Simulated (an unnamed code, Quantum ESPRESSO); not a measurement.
# Polarisability and absorbance of two-dimensional MgBr2 (model structure), part 2 of 3

A sheet has no bulk dielectric constant, so the results for MgBr2 (model structure) are given per area. The structure is a model built here, which may or may not match a known phase. The cell is first relaxed with the unnamed code.

Quantum ESPRESSO 7.5; DFT, PBE, plane waves with norm-conserving potentials (PseudoDojo), scalar-relativistic, independent-particle optical response without local fields and without the non-local commutator.

So far: The structure; Relaxation.

## (3) Ground state

The self-consistent density comes first; it also tells whether there is a gap, which decides the occupations and the need for a Drude term.

This step: DFT, PBE, plane waves with norm-conserving potentials (PseudoDojo), scalar-relativistic, ground state (Quantum ESPRESSO 7.5).

The cell differs from the one that the last finished run ended in (c 29.846 → 19.009 Å).

File scf.in:

```
&control
  calculation = 'scf'
  prefix = 'x'
  outdir = './tmp'
  pseudo_dir = './'
  verbosity = 'high'
/
&system
  ibrav = 0
  nat = 3
  ntyp = 2
  ecutwfc = 90
  occupations = 'smearing'
  smearing = 'fd'
  degauss = 0.003675
  nbnd = 16
/
&electrons
  conv_thr = 1e-09
  electron_maxstep = 100
/
ATOMIC_SPECIES
  Br 1.0 Br.upf
  Mg 1.0 Mg.upf
CELL_PARAMETERS angstrom
  3.884186742236 0.000000002893 0.000000000000
  1.942093368612 3.363804393266 0.000000000000
  0.000000000000 0.000000000000 19.008777510000
ATOMIC_POSITIONS crystal
  Br 0.666666666667 0.666666666667 0.420724044800
  Br 0.333333333333 0.333333333333 0.579275955200
  Mg 1.000000000000 1.000000000000 0.500000000000
K_POINTS automatic
  7 7 1 0 0 0
```

The run is started by

```
$ mpirun -n 4 pw.x -nk 4 -in scf.in
```

The log of the run:

```text
for quantum simulation of materials; please cite

     using ibrav=0 with symmetry is DISCOURAGED, use correct ibrav instead

     G-vector sticks info
     --------------------
     sticks:   dense  smooth     PW     G-vecs:    dense   smooth      PW
     Sum        1345    1345    379               193429   193429   29209

     Using Slab Decomposition

     bravais-lattice index     =            0
     lattice parameter (alat)  =       7.3400  a.u.
     unit-cell volume          =    1676.0294 (a.u.)^3
     number of atoms/cell      =            3
     number of atomic types    =            2
     number of electrons       =        24.00
     number of Kohn-Sham states=           16
     kinetic-energy cutoff     =      90.0000  Ry
     charge density cutoff     =     360.0000  Ry
     scf convergence threshold =      1.0E-09
     mixing beta               =       0.7000
     number of iterations used =            8  plain     mixing
     Exchange-correlation= PBE
                           (   1   4   3   4   0   0   0)

     celldm(1)=   7.340049  celldm(2)=   0.000000  celldm(3)=   0.000000
     celldm(4)=   0.000000  celldm(5)=   0.000000  celldm(6)=   0.000000

     crystal axes: (cart. coord. in units of alat)
               a(1) = (   1.000000   0.000000   0.000000 )
               a(2) = (   0.500000   0.866025   0.000000 )
               a(3) = (   0.000000   0.000000   4.893889 )

     reciprocal axes: (cart. coord. in units 2 pi/alat)
               b(1) = (  1.000000 -0.577350  0.000000 )
               b(2) = ( -0.000000  1.154701  0.000000 )
               b(3) = (  0.000000  0.000000  0.204336 )

     ./Br.upf
     Pseudo is Norm-conserving + core correction, Zval =  7.0
     Generated using ONCVPSP code by D. R. Hamann
     Using radial grid of 1098 points,  6 beta functions with:
                l(1) =   0
                l(2) =   0
                l(3) =   1
                l(4) =   1
                l(5) =   2
                l(6) =   2

     ./Mg.upf
     Pseudo is Norm-conserving, Zval = 10.0
     Generated using ONCVPSP code by D. R. Hamann
     Using radial grid of 1510 points,  4 beta functions with:
                l(1) =   0
                l(2) =   0
                l(3) =   1
                l(4) =   1

     atomic species   valence    mass     pseudopotential
     Br                7.00     1.00000     Br( 1.00)
     Mg               10.00     1.00000     Mg( 1.00)

     12 Sym. Ops., with inversion, found

                                    s                        frac. trans.

     [... symmetry matrices left out ...]
   Cartesian axes

     site n.     atom                  positions (alat units)
         1        Br     tau(   1) = (   1.0000000   0.5773503   2.0589766  )
         2        Br     tau(   2) = (   0.5000000   0.2886751   2.8349120  )
         3        Mg     tau(   3) = (   1.5000000   0.8660254   2.4469443  )

   Crystallographic axes

     site n.     atom                  positions (cryst. coord.)
         1        Br     tau(   1) = (  0.6666667  0.6666667  0.4207240  )
         2        Br     tau(   2) = (  0.3333333  0.3333333  0.5792760  )
         3        Mg     tau(   3) = (  1.0000000  1.0000000  0.5000000  )

     number of k points=     8  Fermi-Dirac smearing, width (Ry)=  0.0037
                       cart. coord. in units 2pi/alat
        k(    1) = (   0.0000000   0.0000000   0.0000000), wk =   0.0408163
        k(    2) = (  -0.0000000   0.1649572   0.0000000), wk =   0.2448980
        k(    3) = (  -0.0000000   0.3299144   0.0000000), wk =   0.2448980
        k(    4) = (  -0.0000000   0.4948717   0.0000000), wk =   0.2448980
        k(    5) = (   0.1428571   0.2474358   0.0000000), wk =   0.2448980
        k(    6) = (   0.1428571   0.4123930   0.0000000), wk =   0.4897959
        k(    7) = (   0.1428571  -0.5773503   0.0000000), wk =   0.2448980
        k(    8) = (   0.2857143  -0.6598289   0.0000000), wk =   0.2448980

                       cryst. coord.
        k(    1) = (   0.0000000   0.0000000   0.0000000), wk =   0.0408163
        k(    2) = (   0.0000000   0.1428571   0.0000000), wk =   0.2448980
        k(    3) = (   0.0000000   0.2857143   0.0000000), wk =   0.2448980
        k(    4) = (   0.0000000   0.4285714   0.0000000), wk =   0.2448980
        k(    5) = (   0.1428571   0.2857143   0.0000000), wk =   0.2448980
        k(    6) = (   0.1428571   0.4285714   0.0000000), wk =   0.4897959
        k(    7) = (   0.1428571  -0.4285714   0.0000000), wk =   0.2448980
        k(    8) = (   0.2857143  -0.4285714   0.0000000), wk =   0.2448980

     Dense  grid:   193429 G-vectors     FFT dimensions: (  45,  45, 225)

     Initial potential from superposition of free atoms

     starting charge      23.9992, renormalised to      24.0000

     negative rho (up, down):  1.410E-05 0.000E+00
     Starting wfcs are   13 randomized atomic wfcs +    3 random wfcs

     Self-consistent Calculation

     iteration #  1     ecut=    90.00 Ry     beta= 0.70
     Davidson diagonalization with overlap

------------------
     ethr =  1.00E-02,  avg # of iterations =  6.4

     Threshold (ethr) on eigenvalues was too large:
     Diagonalizing with lowered threshold

     Davidson diagonalization with overlap

------------------
     ethr =  2.60E-04,  avg # of iterations =  7.0

     negative rho (up, down):  3.543E-06 0.000E+00

     total energy              =    -182.04178154 Ry
     estimated scf accuracy    <       0.06107050 Ry

     iteration #  2     ecut=    90.00 Ry     beta= 0.70
     Davidson diagonalization with overlap

------------------
     ethr =  2.54E-04,  avg # of iterations =  2.0

     negative rho (up, down):  1.432E-06 0.000E+00

     total energy              =    -182.05383038 Ry
     estimated scf accuracy    <       0.01423375 Ry

     iteration #  3     ecut=    90.00 Ry     beta= 0.70
     Davidson diagonalization with overlap

------------------
     ethr =  5.93E-05,  avg # of iterations =  3.6

     negative rho (up, down):  4.449E-07 0.000E+00

     total energy              =    -182.05714329 Ry
     estimated scf accuracy    <       0.00213782 Ry

     iteration #  4     ecut=    90.00 Ry     beta= 0.70
     Davidson diagonalization with overlap

------------------
     ethr =  8.91E-06,  avg # of iterations =  5.0

     total energy              =    -182.05766149 Ry
     estimated scf accuracy    <       0.00014062 Ry

     iteration #  5     ecut=    90.00 Ry     beta= 0.70
     Davidson diagonalization with overlap

------------------
     ethr =  5.86E-07,  avg # of iterations =  5.5

     total energy              =    -182.05767963 Ry
     estimated scf accuracy    <       0.00000201 Ry

     iteration #  6     ecut=    90.00 Ry     beta= 0.70
     Davidson diagonalization with overlap

------------------
     ethr =  8.36E-09,  avg # of iterations =  3.0

     total energy              =    -182.05768058 Ry
     estimated scf accuracy    <       0.00000024 Ry

     iteration #  7     ecut=    90.00 Ry     beta= 0.70
     Davidson diagonalization with overlap

------------------
     ethr =  9.95E-10,  avg # of iterations =  2.0

     total energy              =    -182.05768064 Ry
     estimated scf accuracy    <          6.2E-09 Ry

     iteration #  8     ecut=    90.00 Ry     beta= 0.70
     Davidson diagonalization with overlap

------------------
     ethr =  2.59E-11,  avg # of iterations =  2.1

     End of self-consistent calculation

          k = 0.0000 0.0000 0.0000 ( 24109 PWs)   bands (ev):

   -78.5173 -45.2675 -45.2632 -45.2632 -17.6961 -17.2040  -6.9259  -4.6319
    -4.5442  -4.5442  -4.2329  -4.2329   0.5278   1.7863   2.9453   2.9726

     occupation numbers
     1.0000   1.0000   1.0000   1.0000   1.0000   1.0000   1.0000   1.0000
     1.0000   1.0000   1.0000   1.0000   0.0000   0.0000   0.0000   0.0000

          k =-0.0000 0.1650 0.0000 ( 24097 PWs)   bands (ev):

   -78.5173 -45.2674 -45.2636 -45.2633 -17.6114 -17.1605  -6.8547  -5.2542
    -4.7564  -4.7196  -4.4986  -4.2872   1.1938   2.4315   3.1115   3.1694

     occupation numbers
     1.0000   1.0000   1.0000   1.0000   1.0000   1.0000   1.0000   1.0000
     1.0000   1.0000   1.0000   1.0000   0.0000   0.0000   0.0000   0.0000

          k =-0.0000 0.3299 0.0000 ( 24173 PWs)   bands (ev):

   -78.5173 -45.2673 -45.2647 -45.2635 -17.4011 -17.0687  -6.8878  -6.2488
    -5.3931  -5.0363  -4.5385  -4.4487   1.7391   2.5218   3.4541   3.8815

     occupation numbers
     1.0000   1.0000   1.0000   1.0000   1.0000   1.0000   1.0000   1.0000
     1.0000   1.0000   1.0000   1.0000   0.0000   0.0000   0.0000   0.0000

     [... further k points left out ...]

     the Fermi energy is    -2.4378 ev

!    total energy              =    -182.05768065 Ry
     estimated scf accuracy    <          1.7E-10 Ry
     smearing contrib. (-TS)   =      -0.00000000 Ry
     internal energy E=F+TS    =    -182.05768065 Ry

     The total energy is F=E-TS. E is the sum of the following terms:
     one-electron contribution =    -649.45113653 Ry
     hartree contribution      =     321.67045238 Ry
     xc contribution           =     -36.66426478 Ry
     ewald contribution        =     182.38726829 Ry

     convergence has been achieved in   8 iterations

     XML data file, charge density, pseudopotentials, collected wavefunctions

=------------------------------------------------------------------------------=
   JOB DONE.
=------------------------------------------------------------------------------=
```

Hardware: 4 MPI ranks of Arm Neoverse V2, shared host.

This step gave:

```
total energy           : -182.1 Ry
gap on the k-mesh      : 4.761 eV
direct gap on the mesh : 4.761 eV
```

There is a gap, 4.76 eV on this mesh (points off the mesh can give less), so no carriers' term is needed.

[end of part 2 of 3]

[Machine, clock, banner and «Message from routine» lines are left out of the logs.]

[Logs are printed without paths, hosts, clocks, repeated set-up lines and the standing remarks that a program may print on its own settings, such as how far it seeks lower states.]

[Hosts, paths, dates, database ids (printed as entryN), source tags and the programs' standing remarks are cut or masked in the printed files.]
